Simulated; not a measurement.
## Magnetic state of Li2MnO2 from several starts

Aim: find out whether Li2MnO2 carries moments, and which collinear order costs least.

Main program and level: unnamed code; PBEsol with U = 4 eV on Mn d; plane-wave spin-polarised DFT, collinear, PAW, self-consistent single point; PAW set soft_1.

## (1) Starting point

Symmetry: P-3m1, No. 164, trigonal system. The conventional cell has a = 3.195 Å, b = 3.195 Å, c = 5.303 Å, α = 90.00°, β = 90.00°, γ = 120.00°. Nearest to Li lie 4 O at 1.91 to 1.99 Å. Nearest to Mn lie 6 O at 2.27 Å. Nearest to O lie 4 Li at 1.91 to 1.99 Å and 3 Mn at 2.27 Å. Farther neighbours and most contacts between anions are not listed.

## (2) Order 1, typed as ferro +

The first start has every moment pointing the same way.

File input.yaml:

```yaml
crystal:
  lattice:
    - [3.195, 0.0, 0.0]
    - [-1.5975, 2.7669511651, 0.0]
    - [0.0, 0.0, 5.303]
  atoms:
    - { symbol: Li, position: [0.6666666667, 0.3333333333, 0.391] }
    - { symbol: Li, position: [0.3333333333, 0.6666666667, 0.609] }
    - { symbol: Mn, position: [0.0, 0.0, 0.0], spin: 4.5 }
    - { symbol: O, position: [0.3333333333, 0.6666666667, 0.249] }
    - { symbol: O, position: [0.6666666667, 0.3333333333, 0.751] }
magnetization:
  spin_polarized: true
kpoints:
  mp_grid: { grid: [10, 10, 6] }
hamiltonian:
  xc: pbesol
  hubbard:
    sites: [{ species: Mn, l: d, u_eff: 4.0 }]
    projectors: ortho-atomic
  pseudopotentials: { kind: paw, paw: { folder: soft_1 }, xc_functional: pbe }
scf:
  occupations: { method: fermi_dirac, width: 0.05 }
checkpoint:
  write: ground.run
  compress: false
  write_wavefunctions: false
  write_every: 100000
```

Run with:

```console
dft run input.yaml --threads 4 --pin off --max-ram 8192MiB --backend cpu --events-out ev --progress --plain --runs-dir out
```

Numbers of over 12 decimals in the logs are rounded to 6 here.

Log:

```text
Engine: dft, aarch64-unknown-linux-gnu
Pseudopotentials: kind: paw
Pseudopotential: Li, paw, valence charge 3, recommended cutoff 420 eV (normal), soft_1/Li.paw
Pseudopotential: Mn, paw, valence charge 15, recommended cutoff 420 eV (normal), soft_1/Mn.paw
Pseudopotential: O, paw, valence charge 6, recommended cutoff 420 eV (normal), soft_1/O.paw
Functional definition: PBEsol
  exchange = pbesol_x
  correlation = pbesol_c
Crystal: 5 atoms, lattice volume = 46.881 Å³
Basis set: ecut = 420 eV, 917 PW (Γ)
Bands: 24, of which v1, the nominal top of the filled ones, is band 17 counted from 1 (16 counted from 0)
Symmetry: 12 space group operations
Space group: P-3m1 (ITA 164), of the structure as read, at distance tolerance 3.6e-5 Å
Magnetic group: BNS 164.85 (UNI 1315), of the structure as read, at distance tolerance 3.6e-5 Å
k-points: 72 of 600
Non-local potential: Li, projectors of the file, l = 0: 3, l = 1: 2, l = 2: 1
Non-local potential: Mn, projectors of the file, l = 0: 3, l = 1: 2, l = 2: 3, l = 3: 1
Non-local potential: O, projectors of the file, l = 0: 2, l = 1: 2, l = 2: 1
PAW form: soft (Blöchl's): semilocal exchange-correlation on the pseudo side does not see the compensation charge
PAW frozen core: Mn, regenerated for the run's functional, and the local potential with it (the file was generated under x = pbe(κ = 0.804, μ = 0.219515), c = pbe(β = 0.066725))
PAW frozen core: O, regenerated for the run's functional, and the local potential with it (the file was generated under x = pbe(κ = 0.804, μ = 0.219515), c = pbe(β = 0.066725))
PAW one-centre angular grid: Li, 110 points (default); XC on 64 Gauss nodes
PAW one-centre angular grid: Mn, 590 points (default); XC on 64 Gauss nodes
PAW one-centre angular grid: O, 110 points (default); XC on 64 Gauss nodes
Initial density: superposition of atomic densities (chi_scale 0.1, normalization cell, long waves kept (reshape's long-wave potential 0.19 eV rms))
Starting moments: Σ|m| = 4.5 μB on 1 of 5 sites
Initial wavefunctions: pseudopotential atomic-orbital guess
Functional: x = pbesol(κ = 0.804, μ = 0.123457), c = pbesol(β = 0.046)
SCF iter   1: F=—  HF=-5400.763199 eV  |F-HF|=—  |Δ(HF+E_count)|=         —  Δρ=9.95e-2 (↑9.95e-2 ↓9.40e-2)  dr2=1.33e1  dr2_m=2.46e-1  M=4.998 μB ∫|m|=4.998 μB  β_m=1.00  ethr=3.10e-3  ⟨swp⟩=5.1  Hψ=13091  notcnv=0
preconditioner: auto → Resta (q_TF=auto, 2.573 Å⁻¹)  ε∞=5.1  [insulator: Δε(μ)=0.324 eV  Ē_g=12.264 eV  σ=0.050 eV  W_gap=0.91  n_scr=22 (ndim 8)  ℏωp=24.9 eV  f_vac=0.000  D(μ)=0.05/eV (n_scr^D=0)  ε∞_Penn≈5.1]
spin=Collinear: Resta preconditioning applied to the charge; magnetization (m = ρ↑ − ρ↓) channel mixes plain (no charge-response kernel on spin).
SCF iter   2: F=—  HF=-5398.587069 eV  |F-HF|=—  |Δ(HF+E_count)|=    2.18e0  Δρ=5.19e-2 (↑5.19e-2 ↓2.04e-2)  dr2=1.25e0  dr2_m=3.34e-1  M=5.000 μB ∫|m|=5.000 μB  β_m=1.00  ethr=3.10e-3  ⟨swp⟩=3.0  Hψ=8222  notcnv=0  defer=253
SCF iter   3: F=—  HF=-5398.374557 eV  |F-HF|=—  |Δ(HF+E_count)|=   2.13e-1  Δρ=1.69e-2 (↑1.69e-2 ↓1.38e-2)  dr2=4.10e-1  dr2_m=9.67e-3  M=5.000 μB ∫|m|=5.000 μB  β_m=1.00  ethr=3.10e-3  ⟨swp⟩=2.2  Hψ=4908  notcnv=0  defer=252
SCF iter   4: F=—  HF=-5398.364702 eV  |F-HF|=—  |Δ(HF+E_count)|=   9.86e-3  Δρ=7.45e-3 (↑7.45e-3 ↓4.67e-3)  dr2=3.94e-2  dr2_m=2.98e-3  M=5.000 μB ∫|m|=5.000 μB  β_m=0.30  ethr=1.24e-3  ⟨swp⟩=2.6  Hψ=5665  notcnv=0  defer=252
Mixer restart at iter 4: flushing history
spin-set hold released at iteration 4 (site moments contracting): the magnetisation degrees of freedom join the quasi-Newton model from the next iteration; the mixer history was flushed
SCF iter   5: F=—  HF=-5398.408716 eV  |F-HF|=—  |Δ(HF+E_count)|=   4.40e-2  Δρ=4.89e-3 (↑4.89e-3 ↓3.48e-3)  dr2=2.17e-2  dr2_m=1.33e-3  M=5.000 μB ∫|m|=5.000 μB  β_m=0.63  ethr=1.19e-4  ⟨swp⟩=2.2  Hψ=4620  notcnv=0  defer=252
SCF iter   6: F=—  HF=-5398.455350 eV  |F-HF|=—  |Δ(HF+E_count)|=   4.66e-2  Δρ=1.47e-3 (↑1.47e-3 ↓1.03e-3)  dr2=2.33e-3  dr2_m=1.67e-4  M=5.000 μB ∫|m|=5.000 μB  β_m=0.65  ethr=6.58e-5  ⟨swp⟩=2.0  Hψ=6411  notcnv=0  defer=252
SCF iter   7: F=—  HF=-5398.455696 eV  |F-HF|=—  |Δ(HF+E_count)|=   3.46e-4  Δρ=5.48e-4 (↑5.48e-4 ↓4.09e-4)  dr2=3.29e-4  dr2_m=1.58e-5  M=5.000 μB ∫|m|=5.000 μB  β_m=0.79  ethr=7.06e-6  ⟨swp⟩=2.5  Hψ=5339  notcnv=0  defer=252
SCF iter   8: F=—  HF=-5398.455888 eV  |F-HF|=—  |Δ(HF+E_count)|=   1.91e-4  Δρ=3.25e-4 (↑2.33e-4 ↓3.25e-4)  dr2=1.45e-4  dr2_m=1.25e-6  M=5.000 μB ∫|m|=5.000 μB  β_m=0.74  ethr=9.96e-7  ⟨swp⟩=2.0  Hψ=4463  notcnv=0  defer=252
SCF iter   9: F=—  HF=-5398.455891 eV  |F-HF|=—  |Δ(HF+E_count)|=   3.75e-6  Δρ=7.89e-5 (↑7.89e-5 ↓7.76e-5)  dr2=1.37e-5  dr2_m=1.00e-7  M=5.000 μB ∫|m|=5.000 μB  β_m=0.87  ethr=4.38e-7  ⟨swp⟩=2.1  Hψ=4443  notcnv=0  defer=252
SCF iter  10: F=—  HF=-5398.455894 eV  |F-HF|=—  |Δ(HF+E_count)|=   2.98e-6  Δρ=1.40e-5 (↑1.33e-5 ↓1.40e-5)  dr2=5.32e-7  dr2_m=1.37e-9  M=5.000 μB ∫|m|=5.000 μB  β_m=0.93  ethr=4.15e-8  ⟨swp⟩=2.2  Hψ=4143  notcnv=0  defer=252
SCF iter  11: F=-5398.455895 eV  HF=-5398.455895 eV  |F-HF|=6.90e-9  |Δ(HF+E_count)|=   2.75e-7  Δρ=3.77e-6 (↑3.70e-6 ↓3.77e-6)  dr2=3.09e-8  dr2_m=7.00e-11  M=5.000 μB ∫|m|=5.000 μB  ethr=3.03e-10  ⟨swp⟩=2.2  Hψ=6449  notcnv=0
SCF 1 converged in 11 iterations: F = -5398.455895 eV  dr2 = 3.09e-8
  greatest PAW one-centre occupation: 1.000 electrons in one spin orbital (limit 2), on the Mn atom at site 2 (counted from 0), in its partial waves of l = 1
SCF converged after 11 iterations
Magnetization: 5.0000 μB (19.0000 up, 14.0000 down)
Absolute magnetization: 5.0003 μB (∫|ρ↑−ρ↓|, with the PAW one-centre terms)
Spin contamination: 0.0055 ħ² per cell (⟨S²⟩ above its minimum at these occupations)
Per-site moments (μB) at R_I (Å): [(0.00427281, 0.787495), (0.00427281, 0.7874955), (4.295455, 0.935771), (0.077511, 0.7874955), (0.077511, 0.787495)]
Free energy (F): -5398.455895 eV
Harris-Foulkes:  -5398.455895 eV  (|F-HF|=6.90e-9)
Internal energy: -5398.455895 eV  (E = F + TS)
E sigma→0 (E₀):  -5398.455895 eV
Fermi energy:    8.748141 eV
--- Per-component energies (eV) ---
  E_band       = -477.616757
  E_kinetic    = 683.423150
  E_local      = -3509.225949  (includes V_loc(G=0)·N_el)
  E_nonlocal   = 538.260839
  E_hartree    = 1318.952779
  E_xc         = -266.180354
  E_vxc        = -341.870085  (∫ρ·V_xc dr)
  E_hubbard    = 0.536540  (on-site DFT+U / exact-exchange correction)
  E_vhub       = -9.452822  (the Hubbard potential's part of the band-sum identity)
  E_paw        = -1662.748962  (= ΣΔE_a)
  E_vpaw       = -476.661763  (= ΣTr[D̂ρ^β])
  E_aug_tail   = 0.002223  (compensation charges beyond the density's cutoff)
  E_ewald      = -2501.716387
  E_core_change = 0.240226  (= ΣΔE_core)
  E_smearing   = -0.000000  (= −TS)
  E_closure    = -0.000000  (closes the sum)
  Σ components = -5398.455895   (vs F -5398.455895, Δ=0.00e0)
Occupation matrices written to <dir>
```

Elapsed: 3.1 s, on 4 threads of Arm Neoverse V1, shared host; peak memory 0.43 GiB.

In the SCF lines HF is the Harris–Foulkes energy and dr2 the Hartree energy of the density residual, in eV; the loop may stop once dr2 is under the threshold and the program's other checks hold. Hψ counts applications of the Hamiltonian.

Site moment by atom:

```
atom  site moment (μB)
 Li1              0.00
 Li2              0.00
 Mn3              4.30
  O4              0.08
  O5              0.08
```

The run ends ferromagnetic, with moments up to 4.30 μB.

## (3) Start 2: antiferro q=(1/2,0,1/2) +−

Wavevectors q are in fractions of the reciprocal vectors of the first cell as typed.

Now an order with opposed moments, at the same cutoff and smearing.

The shells start from the occupation matrices of the lowest run so far, in the hope that the orders share one orbital state.

This order needs a doubled cell of 10 atoms.

File input.yaml:

```yaml
crystal:
  lattice:
    - [6.39, 0.0, 0.0]
    - [-1.5975, 2.7669511651, 0.0]
    - [3.195, 0.0, 5.303]
  atoms:
    - { symbol: Li, position: [0.1378333333, 0.3333333333, 0.391] }
    - { symbol: Li, position: [0.6378333333, 0.3333333333, 0.391] }
    - { symbol: Li, position: [0.8621666666, 0.6666666667, 0.609] }
    - { symbol: Li, position: [0.3621666666, 0.6666666667, 0.609] }
    - { symbol: Mn, position: [0.0, 0.0, 0.0], spin: 4.5 }
    - { symbol: Mn, position: [0.5, 0.0, 0.0], spin: -4.5 }
    - { symbol: O, position: [0.0421666666, 0.6666666667, 0.249] }
    - { symbol: O, position: [0.5421666666, 0.6666666667, 0.249] }
    - { symbol: O, position: [0.9578333334, 0.3333333333, 0.751] }
    - { symbol: O, position: [0.4578333333, 0.3333333333, 0.751] }
magnetization:
  spin_polarized: true
kpoints:
  mp_grid: { grid: [10, 10, 10] }
hamiltonian:
  xc: pbesol
  hubbard:
    occupation_matrices:
      a2_more:
        matrix:
          - [0.998, 0.0, 0.0, 0.0, 0.0]
          - [0.0, 0.9969, 0.0, 0.0, -0.0008]
          - [0.0, 0.0, 0.9969, -0.0008, 0.0]
          - [0.0, 0.0, -0.0008, 0.9974, 0.0]
          - [0.0, -0.0008, 0.0, 0.0, 0.9974]
      a2_less:
        matrix:
          - [0.0299, 0.0, 0.0, 0.0, 0.0]
          - [0.0, 0.0718, 0.0, 0.0, 0.0283]
          - [0.0, 0.0, 0.0718, 0.0283, 0.0]
          - [0.0, 0.0, 0.0283, 0.051, 0.0]
          - [0.0, 0.0283, 0.0, 0.0, 0.051]
    sites:
      - { site: 4, l: d, u_eff: 4.0, starting_ns: [{ spin: up, occupation_matrix: a2_more }, { spin: down, occupation_matrix: a2_less }] }
      - { site: 5, l: d, u_eff: 4.0, starting_ns: [{ spin: up, occupation_matrix: a2_less }, { spin: down, occupation_matrix: a2_more }] }
    projectors: ortho-atomic
  pseudopotentials: { kind: paw, paw: { folder: soft_1 }, xc_functional: pbe }
scf:
  occupations: { method: fermi_dirac, width: 0.05 }
  lower_state_search: "off"
checkpoint:
  write: ground.run
  compress: false
  write_wavefunctions: false
  write_every: 100000
```

Log:

```text
[...]
Crystal: 10 atoms, lattice volume = 93.761 Å³
Basis set: ecut = 420 eV, 1833 PW (Γ)
Bands: 48, of which v1, the nominal top of the filled ones, is band 33 counted from 1 (32 counted from 0)
Symmetry: 4 space group operations
[...]
k-points: 282 of 1000
[...]
Starting moments: Σ|m| = 9 μB on 2 of 10 sites
Starting magnetic order: antiferromagnet; a translation exchanges its spin sublattices: spin-degenerate at every k-point
[...]
the translation (0.5, 0, 0) carries every atom to within crystal.symmetry.tolerance of an atom of its element with the starting moment reversed, but both spin channels are solved: the dense FFT box has an odd point count along it
SCF iter   1: F=—  HF=-10801.781256 eV  |F-HF|=—  |Δ(HF+E_count)|=         —  Δρ=9.81e-2 (↑9.81e-2 ↓9.81e-2)  dr2=2.90e1  dr2_m=1.91e-1  M=-0.000 μB ∫|m|=8.946 μB  β_m=1.00  ethr=3.10e-3  ⟨swp⟩=5.4  Hψ=98005  notcnv=0  defer=573
[...]
SCF iter  12: F=-10796.957748 eV  HF=-10796.957748 eV  |F-HF|=2.22e-9  |Δ(HF+E_count)|=   2.20e-8  Δρ=1.32e-6 (↑1.32e-6 ↓1.09e-6)  dr2=4.97e-9  dr2_m=1.26e-10  M=0.000 μB ∫|m|=9.701 μB  ethr=1.52e-10  ⟨swp⟩=2.0  Hψ=47851  notcnv=0
SCF 1 converged in 12 iterations: F = -10796.957748 eV  dr2 = 4.97e-9
[...]
SCF converged after 12 iterations
Magnetization: 0.0000 μB (33.0000 up, 33.0000 down)
Absolute magnetization: 9.7011 μB (∫|ρ↑−ρ↓|, with the PAW one-centre terms)
[...]
Per-site moments (μB) at R_I (Å): [(0.00377172, 0.787495), (-0.00377163, 0.787495), (0.00377172, 0.7874955), (-0.00377163, 0.7874955), (4.289388, 0.935771), (-4.289387, 0.935771), (0.025734, 0.7874955), (-0.025733, 0.7874955), (0.025734, 0.787495), (-0.025733, 0.787495)]
Free energy (F): -10796.957748 eV
[...]
Internal energy: -10796.957748 eV  (E = F + TS)
E sigma→0 (E₀):  -10796.957748 eV
Fermi energy:    8.881769 eV
[...]
--- Specified on-site occupations, and those of the state reported ---
  electrons in the specified blocks: 10.5242 specified, 10.5239 found
  site 4 (l=d) ↓: largest change of an orbital's occupation 0.0034; electrons 0.2755 specified, 0.2786 found; spectral distance 0.0021
  site 5 (l=d) ↑: largest change of an orbital's occupation 0.0034; electrons 0.2755 specified, 0.2786 found; spectral distance 0.0021
[...]
Occupation matrices written to <dir>
```

Elapsed: 48 s, on 4 threads; peak memory 2.1 GiB; 3.2 min of CPU time.

Site moment by atom:

```
atom  site moment (μB)
 Li1              0.00
 Li2              0.00
 Li3              0.00
 Li4              0.00
 Mn5              4.29
 Mn6             -4.29
  O7              0.03
  O8             -0.03
  O9              0.03
 O10             -0.03
```

The run ends antiferromagnetic, with moments up to 4.29 μB, 4.60 meV an atom below the first run in free energy.

## (4) Run 3 (antiferro q=(0,0,1/2) +−)

The density is converged from the given moments; the state reached depends on that start.

To compare like with like, the orbital state of the lowest run so far is carried over.

The cell is doubled to 10 atoms to hold this order.

This run holds the same structure in another cell (a 6.390 → 3.195 Å, c 6.191 → 10.606 Å, α 105.0 → 90.0°, β 58.9 → 90.0°).

File input.yaml:

```yaml
crystal:
  lattice:
    - [3.195, 0.0, 0.0]
    - [-1.5975, 2.7669511651, 0.0]
    - [0.0, 0.0, 10.606]
  atoms:
    - { symbol: Li, position: [0.6666666667, 0.3333333333, 0.1955] }
    - { symbol: Li, position: [0.6666666667, 0.3333333333, 0.6955] }
    - { symbol: Li, position: [0.3333333333, 0.6666666667, 0.3045] }
    - { symbol: Li, position: [0.3333333333, 0.6666666667, 0.8045] }
    - { symbol: Mn, position: [0.0, 0.0, 0.0], spin: 4.5 }
    - { symbol: Mn, position: [0.0, 0.0, 0.5], spin: -4.5 }
    - { symbol: O, position: [0.3333333333, 0.6666666667, 0.1245] }
    - { symbol: O, position: [0.3333333333, 0.6666666667, 0.6245] }
    - { symbol: O, position: [0.6666666667, 0.3333333333, 0.3755] }
    - { symbol: O, position: [0.6666666667, 0.3333333333, 0.8755] }
magnetization:
  spin_polarized: true
kpoints:
  mp_grid: { grid: [10, 10, 3] }
hamiltonian:
  xc: pbesol
  hubbard:
    occupation_matrices:
      a2_more:
        matrix:
          - [0.9975, -0.0004, -0.0003, 0.0002, 0.0004]
          - [-0.0004, 0.9963, 0.0002, -0.0002, -0.0003]
          - [-0.0003, 0.0002, 0.996, 0.0, -0.0002]
          - [0.0002, -0.0002, 0.0, 0.9965, 0.0002]
          - [0.0004, -0.0003, -0.0002, 0.0002, 0.9968]
      a2_less:
        matrix:
          - [0.0315, 0.0011, 0.0006, 0.0, 0.0001]
          - [0.0011, 0.0727, -0.0012, 0.0003, 0.0276]
          - [0.0006, -0.0012, 0.0741, 0.0272, 0.0003]
          - [0.0, 0.0003, 0.0272, 0.0501, 0.0]
          - [0.0001, 0.0276, 0.0003, 0.0, 0.0501]
    sites:
      - { site: 4, l: d, u_eff: 4.0, starting_ns: [{ spin: up, occupation_matrix: a2_more }, { spin: down, occupation_matrix: a2_less }] }
      - { site: 5, l: d, u_eff: 4.0, starting_ns: [{ spin: up, occupation_matrix: a2_less }, { spin: down, occupation_matrix: a2_more }] }
    projectors: ortho-atomic
  pseudopotentials: { kind: paw, paw: { folder: soft_1 }, xc_functional: pbe }
scf:
  occupations: { method: fermi_dirac, width: 0.05 }
  lower_state_search: "off"
checkpoint:
  write: ground.run
  compress: false
  write_wavefunctions: false
  write_every: 100000
```

Log:

```text
[...]
Free energy (F): -10796.913873 eV
[...]
Internal energy: -10796.913873 eV  (E = F + TS)
E sigma→0 (E₀):  -10796.913873 eV
Fermi energy:    8.839119 eV
[...]
--- Specified on-site occupations, and those of the state reported ---
  electrons in the specified blocks: 10.5232 specified, 10.5267 found
[...]
Occupation matrices written to <dir>
[key lines of the parts left out:]
SCF converged after 11 iterations
Magnetization: 0.0000 μB (33.0000 up, 33.0000 down)
```

Elapsed: 13 s, on 4 threads; peak memory 1.2 GiB.

Site moment by atom:

```
atom  site moment (μB)
 Li1              0.00
 Li2              0.00
 Li3              0.00
 Li4              0.00
 Mn5              4.29
 Mn6             -4.29
  O7              0.08
  O8             -0.08
  O9             -0.08
 O10              0.08
```

The run ends antiferromagnetic, with moments up to 4.29 μB, 0.208 meV an atom below the first run in free energy.

## (5) Order 4, typed as antiferro q=(1/2,0,0) +−

A self-consistent run from these starting moments shows which magnetic state they lead to.

To compare like with like, the orbital state of the lowest run so far is carried over.

This order needs a doubled cell of 10 atoms.

This run holds the same structure in another cell (a 3.195 → 6.390 Å, c 10.606 → 5.303 Å).

input.yaml, the sections that differ from step 4:

```yaml
crystal:
  lattice:
    - [6.39, 0.0, 0.0]
    - [-1.5975, 2.7669511651, 0.0]
    - [0.0, 0.0, 5.303]
  atoms:
    - { symbol: Li, position: [0.3333333334, 0.3333333333, 0.391] }
    - { symbol: Li, position: [0.8333333333, 0.3333333333, 0.391] }
    - { symbol: Li, position: [0.1666666666, 0.6666666667, 0.609] }
    - { symbol: Li, position: [0.6666666666, 0.6666666667, 0.609] }
    - { symbol: Mn, position: [0.0, 0.0, 0.0], spin: 4.5 }
    - { symbol: Mn, position: [0.5, 0.0, 0.0], spin: -4.5 }
    - { symbol: O, position: [0.1666666666, 0.6666666667, 0.249] }
    - { symbol: O, position: [0.6666666666, 0.6666666667, 0.249] }
    - { symbol: O, position: [0.3333333334, 0.3333333333, 0.751] }
    - { symbol: O, position: [0.8333333333, 0.3333333333, 0.751] }
kpoints:
  mp_grid: { grid: [5, 10, 6] }
# magnetization, hamiltonian, scf, checkpoint: as in step 4
```

Log:

```text
[...]
Crystal: 10 atoms, lattice volume = 93.761 Å³
Basis set: ecut = 420 eV, 1841 PW (Γ)
Bands: 48, of which v1, the nominal top of the filled ones, is band 33 counted from 1 (32 counted from 0)
Symmetry: 2 space group operations
k-points: 152 of 300
[...]
Starting moments: Σ|m| = 9 μB on 2 of 10 sites
[...]
Free energy (F): -10796.957394 eV
[...]
Internal energy: -10796.957394 eV  (E = F + TS)
E sigma→0 (E₀):  -10796.957394 eV
Fermi energy:    8.853588 eV
[...]
--- Specified on-site occupations, and those of the state reported ---
  electrons in the specified blocks: 10.5232 specified, 10.5240 found
[...]
Occupation matrices written to <dir>
[key lines of the parts left out:]
SCF converged after 12 iterations
Magnetization: 0.0000 μB (33.0000 up, 33.0000 down)
```

The job ended after 26 s (4 threads; peak memory 1.3 GiB; 1.7 min of CPU time).

The run ends antiferromagnetic, with moments up to 4.29 μB, 4.56 meV an atom below the first run in free energy.

(Part 1 of 2 ends here.)

[Logs and program files are shortened in this print: banners, set-up blocks, solver, clock and traceback lines can be left out without a mark of their own.]

[Logs are printed without paths, hosts, clocks, repeated set-up lines and the standing remarks that a program may print on its own settings, such as how far it seeks lower states.]

[Hosts, paths, dates, database ids (printed as entryN), source tags and the programs' standing remarks are cut or masked in the printed files.]

[Where a cell is said to come from a database of computed structures, the database is the Materials Project.]
